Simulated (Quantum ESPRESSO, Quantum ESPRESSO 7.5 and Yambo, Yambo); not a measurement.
# Mg2Ge (Fm-3m): a self-consistent loop beyond G0W0, cycle by cycle

How far does self-consistency move the gap of Mg2Ge (Fm-3m)?

Calculated with Quantum ESPRESSO 7.5 and Yambo 5.3.0; PBE and many-body steps on it, plane waves.

This is a report of a sequence of runs, with most program output left out.

The database entry behind the starting cell differs from later determinations by our own check (0.1 to 0.3 % short, probably kX units), so it need not match the best structure at ambient conditions.

### Step 1. Starting point

Symmetry: Fm-3m, No. 225, cubic system. Conventional cell: a = 6.378 Å, b = 6.378 Å, c = 6.378 Å, α = 90.00°, β = 90.00°, γ = 90.00°. Mg has 4 Ge at 2.76 Å nearest. Ge has 8 Mg at 2.76 Å nearest. Farther neighbours are not listed.

The cell and positions come from the Crystallography Open Database and are kept as given unless a step says otherwise.

### Step 2. Empty states on the mesh, 4×4×4 mesh, 47 bands

This step: Quantum ESPRESSO 7.5; DFT, PBE, plane waves, norm-conserving pseudopotentials.

The sums over transitions need many empty states on a uniform mesh; this step solves for them.

pw.in

```
&control
  calculation = 'nscf'
  prefix = 'x'
  outdir = 'o'
  pseudo_dir = 'pseudo'
/
&system
  ibrav = 0
  nat = 3
  ntyp = 2
  ecutwfc = 76.0
  nbnd = 47
  force_symmorphic = .true.
/
&electrons
  conv_thr = 1e-9
  electron_maxstep = 80
  diago_full_acc = .true.
  diago_thr_init = 5e-6
/
ATOMIC_SPECIES
  Mg 24.305 Mg.upf
  Ge 72.63 Ge.upf
CELL_PARAMETERS angstrom
  0.0000000000 3.1890000000 3.1890000000
  3.1890000000 0.0000000000 3.1890000000
  3.1890000000 3.1890000000 -0.0000000000
ATOMIC_POSITIONS crystal
  Mg 0.2500000000 0.2500000000 0.2500000000
  Mg 0.7500000000 0.7500000000 0.7500000000
  Ge 0.0000000000 0.0000000000 0.0000000000
K_POINTS automatic
  4 4 4 0 0 0
```

Run with:

```console
$ OMP_NUM_THREADS=1 mpirun -n 4 pw.x -nk 4 -in pw.in > pw.out
```

Elapsed: 3.5 s, on 4 MPI ranks of Arm Neoverse V1, shared host; peak memory 0.26 GiB.

This step gave:

- gap: 0.1319 eV
- k of the valence top: 0, 0, 0
- k of the conduction bottom: 0, -0.5, -0.5
- least direct gap: 1.042 eV
- k points computed: 8
- lowest point of the top converged band, above the valence top: 27.42 eV

On this mesh the gap is 0.132 eV.

The density comes from a self-consistent run that is not shown.

### Step 3. Conversion and set-up

This step: Yambo 5.3.0; conversion and set-up on PBE, plane waves, norm-conserving pseudopotentials.

The states are converted to the many-body program's format and the q mesh is built.

Run with:

```console
$ (cd o/x.save; p2y > p2y.log; mv SAVE ../..); yambo > setup.log
```

### Step 4. G0W0

G0W0 replaces the xc potential by the self-energy, built once from these orbitals. Only a window of levels is corrected, while the sums run over the empty bands that the input names.

This step: G0W0 on PBE, plane waves, norm-conserving pseudopotentials.

gw1.in

```
HF_and_locXC
gw0
dyson
ppa
em1d
rim_cut
RandQpts= 1000000
RandGvec= 1 RL
EXXRLvcs= 76 Ry
VXCRLvcs= 304 Ry
Chimod= "HARTREE"
% BndsRnXp
 1 | 47 |
%
NGsBlkXp= 5 Ry
% LongDrXp
 1 | 1 | 1 |
%
% GbndRnge
 1 | 47 |
%
DysSolver= "n"
ExtendOut
PPAPntXp= 27.21138 eV
% QPkrange
 1 | 8 | 14 | 22 |
%
```

Run with:

```console
$ OMP_NUM_THREADS=1 mpirun -n 4 yambo -F gw1.in -J gw1 -C gw1 > gw1.log
```

This step gave:

```
G0W0 gap on the mesh                         : 0.6519 eV
starting gap on the mesh                     : 0.1319 eV
k of the valence top                         : 0, 0, 0
k of the conduction bottom                   : 0, -0.5, -0.5
least direct G0W0 gap on the computed points : 1.726 eV
Z at the valence top                         : 0.7780
Z at the conduction bottom                   : 0.7881
```

The gap on the mesh goes from 0.13 eV to 0.65 eV, a correction of +0.52 eV.

### Step 5. evGW0, cycle 1

This step: evGW0 on PBE, plane waves, norm-conserving pseudopotentials.

gw2.in, as its differences from gw1.in of step 4:

```diff
@@ -27 +27,2 @@
 %
+GfnQPdb= "E < ./gw1/ndb.QP"
```

Run with:

```console
$ OMP_NUM_THREADS=1 mpirun -n 4 yambo -F gw2.in -J gw2,gw1_W -C gw2 > gw2.log
```

This step gave:

| Quantity | Value |
| --- | --- |
| quasiparticle gap on the mesh | 0.7080 eV |
| gap of the density functional on the mesh | 0.1319 eV |
| k of the valence top | 0, 0, 0 |
| k of the conduction bottom | 0, -0.5, -0.5 |
| least direct quasiparticle gap on the computed points | 1.801 eV |
| Z at the valence top | 0.7807 |
| Z at the conduction bottom | 0.7969 |

Against G0W0 in Yambo (4×4×4 mesh, 47 bands, screening to 68 eV, Godby-Needs plasmon pole), the gap moves by +0.056 eV.

The program's own table gives 0.814 eV, which is too large where the input levels are shifted: this version takes Σc at the unshifted level E₀, yet steps from the shifted one. The value above is the Newton step from E₀, E₀ + Z(Σc + Σx − Vxc), rebuilt from the printed columns.

### Step 6. evGW0, cycle 2

The corrected levels of the last cycle go back in.

gw3.in, as its differences from gw2.in of step 5:

```diff
@@ -27,2 +27,2 @@
 %
-GfnQPdb= "E < ./gw1/ndb.QP"
+GfnQPdb= "E < ./gw2_fix/ndb.QP"
```

Run with:

```console
$ OMP_NUM_THREADS=1 mpirun -n 4 yambo -F gw3.in -J gw3,gw1_W -C gw3 > gw3.log
```

Numbers from this step:

| Property | Result |
| --- | --- |
| quasiparticle gap on the mesh | 0.7145 eV |
| gap of the density functional on the mesh | 0.1319 eV |
| k of the valence top | 0, 0, 0 |
| k of the conduction bottom | 0, -0.5, -0.5 |
| least direct quasiparticle gap on the computed points | 1.810 eV |

Against the cycle before, the gap moves by +0.007 eV.

The program's own table gives 0.831 eV, which is too large where the input levels are shifted: this version takes Σc at the unshifted level E₀, yet steps from the shifted one. The value above is the Newton step from E₀, E₀ + Z(Σc + Σx − Vxc), rebuilt from the printed columns.

### Step 7. evGW, cycle 1

This step: evGW on PBE, plane waves, norm-conserving pseudopotentials.

gw4.in, as its differences from gw3.in of step 6:

```diff
@@ -27,2 +27,3 @@
 %
-GfnQPdb= "E < ./gw2_fix/ndb.QP"
+GfnQPdb= "E < ./gw1/ndb.QP"
+XfnQPdb= "E < ./gw1/ndb.QP"
```

Run with:

```console
$ OMP_NUM_THREADS=1 mpirun -n 4 yambo -F gw4.in -J gw4 -C gw4 > gw4.log
```

This step gave:

| Quantity | Value |
| --- | --- |
| quasiparticle gap on the mesh | 0.7683 eV |
| gap of the density functional on the mesh | 0.1319 eV |
| k of the valence top | 0, 0, 0 |
| k of the conduction bottom | 0, -0.5, -0.5 |
| least direct quasiparticle gap on the computed points | 1.861 eV |

Against G0W0 in Yambo (4×4×4 mesh, 47 bands, screening to 68 eV, Godby-Needs plasmon pole), the gap moves by +0.116 eV.

The program's own table gives 0.867 eV, which is too large where the input levels are shifted: this version takes Σc at the unshifted level E₀, yet steps from the shifted one. The value above is the Newton step from E₀, E₀ + Z(Σc + Σx − Vxc), rebuilt from the printed columns.

### Step 8. evGW, cycle 2

gw5.in, as its differences from gw4.in of step 7:

```diff
@@ -27,3 +27,3 @@
 %
-GfnQPdb= "E < ./gw1/ndb.QP"
-XfnQPdb= "E < ./gw1/ndb.QP"
+GfnQPdb= "E < ./gw4_fix/ndb.QP"
+XfnQPdb= "E < ./gw4_fix/ndb.QP"
```

Run with:

```console
$ OMP_NUM_THREADS=1 mpirun -n 4 yambo -F gw5.in -J gw5 -C gw5 > gw5.log
```

Numbers from this step:

| Quantity | Value |
| --- | --- |
| quasiparticle gap on the mesh | 0.7995 eV |
| gap of the density functional on the mesh | 0.1319 eV |
| k of the valence top | 0, 0, 0 |
| k of the conduction bottom | 0, -0.5, -0.5 |
| least direct quasiparticle gap on the computed points | 1.895 eV |

Against the cycle before, the gap moves by +0.031 eV.

The program's own table gives 0.917 eV, which is too large where the input levels are shifted: this version takes Σc at the unshifted level E₀, yet steps from the shifted one. The value above is the Newton step from E₀, E₀ + Z(Σc + Σx − Vxc), rebuilt from the printed columns.

### Step 9. evGW, cycle 3

gw6.in, as its differences from gw5.in of step 8:

```diff
@@ -27,3 +27,3 @@
 %
-GfnQPdb= "E < ./gw4_fix/ndb.QP"
-XfnQPdb= "E < ./gw4_fix/ndb.QP"
+GfnQPdb= "E < ./gw5_fix/ndb.QP"
+XfnQPdb= "E < ./gw5_fix/ndb.QP"
```

Run with:

```console
$ OMP_NUM_THREADS=1 mpirun -n 4 yambo -F gw6.in -J gw6 -C gw6 > gw6.log
```

Numbers from this step:

```
quasiparticle gap on the mesh                         : 0.8090 eV
gap of the density functional on the mesh             : 0.1319 eV
k of the valence top                                  : 0, 0, 0
k of the conduction bottom                            : 0, -0.5, -0.5
least direct quasiparticle gap on the computed points : 1.904 eV
```

Against the cycle before, the gap moves by +0.009 eV.

The program's own table gives 0.931 eV, which is too large where the input levels are shifted: this version takes Σc at the unshifted level E₀, yet steps from the shifted one. The value above is the Newton step from E₀, E₀ + Z(Σc + Σx − Vxc), rebuilt from the printed columns.

### Step 10. Side by side

```csv
run,mesh,bands,screening cutoff (eV),DFT gap (eV),gap on the mesh (eV),direct (eV)
G0W0,4×4×4,47,68,0.132,0.652,1.726
"evGW0, cycle 1",4×4×4,47,68,0.132,0.708,1.801
"evGW0, cycle 2",4×4×4,47,68,0.132,0.715,1.810
"evGW, cycle 1",4×4×4,47,68,0.132,0.768,1.861
"evGW, cycle 2",4×4×4,47,68,0.132,0.800,1.895
"evGW, cycle 3",4×4×4,47,68,0.132,0.809,1.904
```

### Step 11. Results

| Item | Value |
| --- | --- |
| G0W0 | 0.652 eV |
| evGW0, cycle 1 | 0.708 eV |
| evGW0, cycle 2 | 0.715 eV |
| evGW, cycle 1 | 0.768 eV |
| evGW, cycle 2 | 0.800 eV |
| evGW, cycle 3 | 0.809 eV |
| known limits | not at the basis limit; exchange with frozen shells missing; no spin-orbit coupling; coarse k mesh |

evGW0 ends at 0.71 eV, +0.06 eV from G0W0, after 2 cycles; the last moved the gap by 0.007 eV. evGW ends at 0.81 eV, +0.16 eV from G0W0, after 3 cycles; the last moved the gap by 0.009 eV. Bands and cutoff are finite, so the gap is not at the basis limit. The miss can reach some tenths of an eV and take either sign; the mesh is an error of its own. The 4×4×4 mesh is coarse for this cell, which bears on the long-range parts of exchange and screening. The norm-conserving file of at least one element keeps a d shell over frozen s and p shells of the same row. Exchange with those shells is missing from the self-energy, an error of 0.3 to 0.9 eV in cases checked, whose sign depends on which edge lies on those atoms. The many-body steps are scalar-relativistic: spin-orbit coupling is not in them.

[Paths, hosts, dates, memory and timing lines, banners, echoed tables and standing remarks are left out of the program output.]

[Logs are printed without paths, hosts, clocks, repeated set-up lines and the standing remarks that a program may print on its own settings, such as how far it seeks lower states.]

[Runs of the session that timed out or met a known fault of the program may be left out.]

[Hosts, paths, dates, database ids (printed as entryN), source tags and the programs' standing remarks are cut or masked in the printed files.]
